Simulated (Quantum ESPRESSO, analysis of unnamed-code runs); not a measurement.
**Vibrations at H_P in AlP (F-43m) from displaced atoms (Quantum ESPRESSO)**

Aim: the highest vibrational modes at H_P in AlP (F-43m), charge +1, from forces under small displacements. Model: a cell of 54 host atoms with 1 P taken out and 1 H put in.

Main program and level: Quantum ESPRESSO 7.5; Quantum ESPRESSO plane-wave DFT, LDA, GBRV 1.5 LDA potentials; relaxation and finite-displacement force constants of a defect supercell.

## 1. The structure

The cell holds 54 atoms: 27 Al, 26 P and 1 H. Its edges and angles: a = 11.525 Å, b = 11.525 Å, c = 11.525 Å, α = 60.0°, β = 60.0°, γ = 60.0°. It derives from AlP. Nearest the centre at fractional (0.417, 0.417, 0.417): H28 at 0.01 Å, Al33 at 2.32 Å, Al29 at 2.34 Å, Al27 at 2.35 Å, Al45 at 2.35 Å, P34 at 3.81 Å, P16 at 3.82 Å, P26 at 3.84 Å. The cell carries charge +1.

The host's cell was relaxed beforehand at this level; the supercell's shortest repeat is 11.5 Å, and it is sampled at the zone centre.

## 2. Relaxation

Harmonic modes want a structure without forces; the start is slightly displaced and has no symmetry.

Contents of pw.in:

```
&CONTROL
  calculation = 'relax'
  prefix = 'pwscf'
  outdir = './tmp'
  pseudo_dir = './pseudo'
  tprnfor = .true.
  disk_io = 'low'
  nstep = 90
  forc_conv_thr = 0.00047
  etot_conv_thr = 0.0001
/
&SYSTEM
  ibrav = 0
  nat = 54
  ntyp = 3
  ecutwfc = 45
  ecutrho = 360
  nbnd = 114
  occupations = 'smearing'
  smearing = 'fd'
  degauss = 0.00073499
  nspin = 2
  starting_magnetization(1) = 0.1667
  starting_magnetization(2) = 0.1
  starting_magnetization(3) = 0.5
  tot_magnetization = 1
  tot_charge = 1
  nosym = .true.
/
&ELECTRONS
  conv_thr = 5d-08
  electron_maxstep = 100
  mixing_beta = 0.3
/
&IONS
  ion_dynamics = 'bfgs'
/
ATOMIC_SPECIES
Al    26.9815 al_lda_v1.uspp.F.UPF
P     30.9738 p_lda_v1.5.uspp.F.UPF
H      1.0080 h_lda_v1.4.uspp.F.UPF
CELL_PARAMETERS angstrom
   0.0000000000    8.1492008481    8.1492008481
   8.1492008481    0.0000000000    8.1492008481
   8.1492008481    8.1492008481    0.0000000000
ATOMIC_POSITIONS crystal
Al     0.0000215152   -0.0005261129    0.0005283772
P      0.0828218793    0.0820194920    0.0830078879
Al     0.0007251004   -0.0016310908    0.3350751287
P      0.0846836534    0.0826399249    0.4162179848
Al    -0.0009802809    0.0009264379    0.6659342617
P      0.0810351324    0.0847892141    0.7498239438
Al    -0.0011320589    0.3310753634   -0.0012415562
P      0.0826328742    0.4178664343    0.0817008402
Al    -0.0026325665    0.3313333725    0.3356218214
P      0.0838887568    0.4163198078    0.4160219689
Al     0.0000679791    0.3314642222    0.6657193008
P      0.0843109149    0.4142026792    0.7509751840
Al     0.0003067581    0.6652856920    0.0013211129
P      0.0835965013    0.7498542333    0.0832734935
Al     0.0024481107    0.6667197032    0.3310253717
P      0.0856579920    0.7478950329    0.4159238490
Al     0.0031329575    0.6649367787    0.6672158185
P      0.0850364096    0.7493584197    0.7484340836
Al     0.3340743647   -0.0008634678    0.0005159820
P      0.4167546625    0.0820016654    0.0858931847
Al     0.3328371088    0.0007304838    0.3329767609
P      0.4170455661    0.0825933017    0.4152214635
Al     0.3323420677   -0.0014449140    0.6697659095
P      0.4161596777    0.0801729324    0.7516977255
Al     0.3348269441    0.3341534739   -0.0016726840
P      0.4153918240    0.4172630823    0.0840058837
Al     0.3345718289    0.3313069846    0.3348991546
H      0.4171595055    0.4159515292    0.4168228284
Al     0.3324789817    0.3341664777    0.6654703869
P      0.4187491999    0.4157862547    0.7500639247
Al     0.3336578944    0.6657165175    0.0009057087
P      0.4162302954    0.7515101864    0.0837597657
Al     0.3332867360    0.6636058352    0.3340180547
P      0.4174313961    0.7475787997    0.4153414954
Al     0.3344828147    0.6639862563    0.6696490443
P      0.4178836825    0.7496904596    0.7491610653
Al     0.6672859961    0.0006736739   -0.0009983795
P      0.7484973084    0.0846902782    0.0829333675
Al     0.6659028503    0.0012420947    0.3321561901
P      0.7518616265    0.0818264887    0.4165942954
Al     0.6659313694    0.0005169756    0.6663140750
P      0.7511312569    0.0828699452    0.7467861939
Al     0.6677978320    0.3289881784    0.0004271627
P      0.7492423388    0.4188581944    0.0825347124
Al     0.6662813797    0.3360178925    0.3308898123
P      0.7483604880    0.4178019888    0.4181850535
Al     0.6669273990    0.3350947381    0.6646109994
P      0.7497224315    0.4154840373    0.7501833438
Al     0.6672238538    0.6684233310   -0.0029090591
P      0.7510430475    0.7489814787    0.0840682300
Al     0.6664894903    0.6658126418    0.3329091895
P      0.7493712749    0.7500766678    0.4166046489
Al     0.6687151371    0.6676627724    0.6631330581
P      0.7499580932    0.7506628137    0.7481016666
K_POINTS gamma
```

Command:

```sh
$ OMP_NUM_THREADS=1 mpirun -n 4 pw.x -in pw.in > pw.out
```

What it wrote:

```text
[shortened: banners, details of potentials and solvers, and blank lines are left out]
     gamma-point specific algorithms are used
     bravais-lattice index     =            0
     lattice parameter (alat)  =      21.7785  a.u.
     unit-cell volume          =    7304.1833 (a.u.)^3
     number of atoms/cell      =           54
     number of atomic types    =            3
     number of electrons       =       211.00 (up: 106.00, down: 105.00)
     number of Kohn-Sham states=          114
     kinetic-energy cutoff     =      45.0000  Ry
     charge density cutoff     =     360.0000  Ry
     scf convergence threshold =      5.0E-08
     mixing beta               =       0.3000
     number of iterations used =            8  plain     mixing
     energy convergence thresh.=      1.0E-04
     force convergence thresh. =      4.7E-04
     Exchange-correlation=  SLA  PZ   NOGX NOGC
                           (   1   1   0   0   0   0   0)
     nstep                     =           90
     crystal axes: (cart. coord. in units of alat)
               a(1) = (   0.000000   0.707107   0.707107 )
               a(2) = (   0.707107   0.000000   0.707107 )
               a(3) = (   0.707107   0.707107   0.000000 )
     PseudoPot. # 1 for Al read from file:
     al_lda_v1.uspp.F.UPF
     Pseudo is Ultrasoft + core correction, Zval =  3.0
[...]
PseudoPot. # 2 for P  read from file:
     p_lda_v1.5.uspp.F.UPF
     Pseudo is Ultrasoft + core correction, Zval =  5.0
[...]
PseudoPot. # 3 for H  read from file:
     h_lda_v1.4.uspp.F.UPF
     Pseudo is Ultrasoft, Zval =  1.0
     atomic species   valence    mass     pseudopotential
     Al                3.00    26.98150     Al( 1.00)
     P                 5.00    30.97380     P ( 1.00)
     H                 1.00     1.00800     H ( 1.00)
     Starting magnetic structure
     atomic species   magnetization
     Al              0.167
     P               0.100
     H               0.500
     No symmetry found
     site n.     atom                  positions (alat units)
         1        Al     tau(   1) = (   0.0000016   0.0003888  -0.0003568  )
         2        P      tau(   2) = (   0.1166920   0.1172594   0.1165605  )
         3        Al     tau(   3) = (   0.2357805   0.2374466  -0.0006406  )
         4        P      tau(   4) = (   0.3527458   0.3541909   0.1183156  )
[...]
number of k points=     1  Fermi-Dirac smearing, width (Ry)=  0.0007
                       cart. coord. in units 2pi/alat
        k(    1) = (   0.0000000   0.0000000   0.0000000), wk =   1.0000000
     Dense  grid:   420927 G-vectors     FFT dimensions: ( 135, 135, 135)
     Smooth grid:   148907 G-vectors     FFT dimensions: (  96,  96,  96)
     Generating pointlists ...
     new r_m :   0.0823 (alat units)  1.7920 (a.u.) for type    1
     new r_m :   0.0823 (alat units)  1.7920 (a.u.) for type    2
     new r_m :   0.0834 (alat units)  1.8166 (a.u.) for type    3
     starting charge     211.9370, renormalised to     211.0000
     Self-consistent Calculation
     iteration #  1     ecut=    45.00 Ry     beta= 0.30
     total energy              =    -586.60295910 Ry
     estimated scf accuracy    <       3.57094663 Ry
     total magnetization       =     1.00 Bohr mag/cell
     absolute magnetization    =     1.21 Bohr mag/cell
     iteration #  2     ecut=    45.00 Ry     beta= 0.30
     total energy              =    -586.73152978 Ry
     estimated scf accuracy    <       0.95834335 Ry
     total magnetization       =     1.00 Bohr mag/cell
[...]
[... 424 further cycles ...]
[...]
iteration #  6     ecut=    45.00 Ry     beta= 0.30
     total energy              =    -586.92377526 Ry
     estimated scf accuracy    <          2.2E-09 Ry
     total magnetization       =     1.00 Bohr mag/cell
     absolute magnetization    =     1.05 Bohr mag/cell
     iteration #  7     ecut=    45.00 Ry     beta= 0.30
     Magnetic moment per site  (integrated on atomic sphere of radius R)
     atom   1 (R=0.065)  charge=  0.3663  magn=  0.0003
     atom   2 (R=0.081)  charge=  2.7105  magn= -0.0001
     atom   3 (R=0.065)  charge=  0.3574  magn=  0.0012
     atom   4 (R=0.081)  charge=  2.7149  magn=  0.0044
[...]
End of self-consistent calculation
 ------ SPIN UP ------------
          k = 0.0000 0.0000 0.0000 ( 18655 PWs)   bands (ev):
    -6.7258  -5.7191  -5.6828  -5.6594  -5.6355  -5.6010  -5.5963  -5.5709
    -5.4257  -5.2586  -5.2289  -5.2254  -5.2167  -5.1986  -4.9053  -4.5839
    -4.5810  -4.5101  -4.4703  -4.4578  -4.4562  -4.4465  -4.4391  -4.4161
    -4.4093  -4.4039  -0.9573  -0.3985  -0.2685  -0.2100  -0.1822  -0.1718
[...]
------ SPIN DOWN ----------
          k = 0.0000 0.0000 0.0000 ( 18655 PWs)   bands (ev):
    -6.7117  -5.7001  -5.6669  -5.6440  -5.6193  -5.5923  -5.5914  -5.5584
    -5.4174  -5.2456  -5.2203  -5.2125  -5.2046  -5.1896  -4.8962  -4.5775
    -4.5645  -4.4950  -4.4632  -4.4509  -4.4449  -4.4375  -4.4301  -4.4107
    -4.4057  -4.3991  -0.9413  -0.2982  -0.2519  -0.1964  -0.1700  -0.1554
[...]
the spin up/dw Fermi energies are     6.3661    5.5543 ev
!    total energy              =    -586.92377526 Ry
     estimated scf accuracy    <          3.1E-10 Ry
     smearing contrib. (-TS)   =      -0.00000000 Ry
     internal energy E=F+TS    =    -586.92377526 Ry
     The total energy is F=E-TS. E is the sum of the following terms:
     one-electron contribution =      79.50810956 Ry
     hartree contribution      =      55.51671202 Ry
     xc contribution           =    -269.52072775 Ry
     ewald contribution        =    -452.42786909 Ry
     total magnetization       =     1.00 Bohr mag/cell
     absolute magnetization    =     1.05 Bohr mag/cell
     convergence has been achieved in   7 iterations
     Forces acting on atoms (cartesian axes, Ry/au):
     atom    1 type  1   force =    -0.00020590    0.00006915   -0.00008107
     atom    2 type  2   force =     0.00004925   -0.00029531    0.00014207
     atom    3 type  1   force =     0.00000459    0.00009707    0.00036879
     atom    4 type  2   force =     0.00007961   -0.00017332    0.00006441
[...]
Total force =     0.002302     Total SCF correction =     0.000013
     Energy error            =      1.4E-05 Ry
     Gradient error          =      5.3E-04 Ry/Bohr
     number of scf cycles    =  42
     number of bfgs steps    =  41
     energy             old  =    -586.9237612753 Ry
     energy             new  =    -586.9237752562 Ry
     CASE: energy            _new < energy            _old
     new trust radius        =       0.0028253860 bohr
     new conv_thr            =       0.0000000005 Ry
ATOMIC_POSITIONS (crystal)
Al              -0.0009103832       -0.0015569730        0.0019575458
P                0.0823236841        0.0816344864        0.0855870787
Al              -0.0008296325       -0.0014240145        0.3352314910
P                0.0818661505        0.0810506228        0.4186547426
[...]
Generating pointlists ...
     Self-consistent Calculation
     iteration #  1     ecut=    45.00 Ry     beta= 0.30
     total energy              =    -586.92378218 Ry
     estimated scf accuracy    <       0.00000312 Ry
     total magnetization       =     1.00 Bohr mag/cell
     absolute magnetization    =     1.05 Bohr mag/cell
     iteration #  2     ecut=    45.00 Ry     beta= 0.30
     total energy              =    -586.92378245 Ry
     estimated scf accuracy    <       0.00000066 Ry
     total magnetization       =     1.00 Bohr mag/cell
[...]
iteration #  6     ecut=    45.00 Ry     beta= 0.30
     total energy              =    -586.92378238 Ry
     estimated scf accuracy    <          1.0E-09 Ry
     total magnetization       =     1.00 Bohr mag/cell
     absolute magnetization    =     1.05 Bohr mag/cell
     iteration #  7     ecut=    45.00 Ry     beta= 0.30
     Magnetic moment per site  (integrated on atomic sphere of radius R)
     atom   1 (R=0.065)  charge=  0.3662  magn=  0.0003
     atom   2 (R=0.081)  charge=  2.7106  magn= -0.0001
     atom   3 (R=0.065)  charge=  0.3574  magn=  0.0012
     atom   4 (R=0.081)  charge=  2.7151  magn=  0.0044
[...]
End of self-consistent calculation
 ------ SPIN UP ------------
          k = 0.0000 0.0000 0.0000 ( 18655 PWs)   bands (ev):
    -6.7259  -5.7189  -5.6822  -5.6595  -5.6351  -5.6011  -5.5967  -5.5712
    -5.4263  -5.2583  -5.2293  -5.2255  -5.2167  -5.1985  -4.9056  -4.5835
    -4.5804  -4.5098  -4.4707  -4.4576  -4.4564  -4.4466  -4.4387  -4.4169
    -4.4096  -4.4048  -0.9562  -0.3986  -0.2683  -0.2105  -0.1823  -0.1720
[...]
------ SPIN DOWN ----------
          k = 0.0000 0.0000 0.0000 ( 18655 PWs)   bands (ev):
    -6.7117  -5.6999  -5.6663  -5.6439  -5.6190  -5.5926  -5.5916  -5.5587
    -5.4179  -5.2453  -5.2205  -5.2125  -5.2046  -5.1895  -4.8966  -4.5772
    -4.5638  -4.4947  -4.4636  -4.4506  -4.4453  -4.4376  -4.4296  -4.4115
    -4.4060  -4.4000  -0.9402  -0.2983  -0.2518  -0.1970  -0.1700  -0.1556
[...]
the spin up/dw Fermi energies are     6.3658    5.5540 ev
!    total energy              =    -586.92378238 Ry
     estimated scf accuracy    <          1.4E-10 Ry
     smearing contrib. (-TS)   =      -0.00000000 Ry
     internal energy E=F+TS    =    -586.92378238 Ry
     The total energy is F=E-TS. E is the sum of the following terms:
     one-electron contribution =      79.50259949 Ry
     hartree contribution      =      55.51927728 Ry
     xc contribution           =    -269.52073851 Ry
     ewald contribution        =    -452.42492064 Ry
     total magnetization       =     1.00 Bohr mag/cell
     absolute magnetization    =     1.05 Bohr mag/cell
     convergence has been achieved in   7 iterations
     Forces acting on atoms (cartesian axes, Ry/au):
     atom    1 type  1   force =    -0.00009938   -0.00009690    0.00004773
     atom    2 type  2   force =    -0.00014427   -0.00016306   -0.00009568
     atom    3 type  1   force =    -0.00007589    0.00003383    0.00017581
     atom    4 type  2   force =     0.00013720   -0.00009219   -0.00004670
[...]
Total force =     0.001826     Total SCF correction =     0.000007
     Energy error            =      7.1E-06 Ry
     Gradient error          =      4.5E-04 Ry/Bohr
     bfgs converged in  43 scf cycles and  42 bfgs steps
     (criteria: energy <  1.0E-04 Ry, force <  4.7E-04 Ry/Bohr)
     End of BFGS Geometry Optimization
     Final energy             =    -586.9237823805 Ry
Begin final coordinates
ATOMIC_POSITIONS (crystal)
Al              -0.0009103832       -0.0015569730        0.0019575458
P                0.0823236841        0.0816344864        0.0855870787
Al              -0.0008296325       -0.0014240145        0.3352314910
P                0.0818661505        0.0810506228        0.4186547426
[...]
End final coordinates
   JOB DONE.
```

It took 55 min on 4 MPI ranks of Arm Neoverse V1, shared host; peak memory 2.4 GiB.

[end of part 1 of 2]

[Logs are printed without paths, hosts, clocks, repeated set-up lines and the standing remarks that a program may print on its own settings, such as how far it seeks lower states.]

[Hosts, paths, dates, database ids (printed as entryN), source tags and the programs' standing remarks are cut or masked in the printed files.]
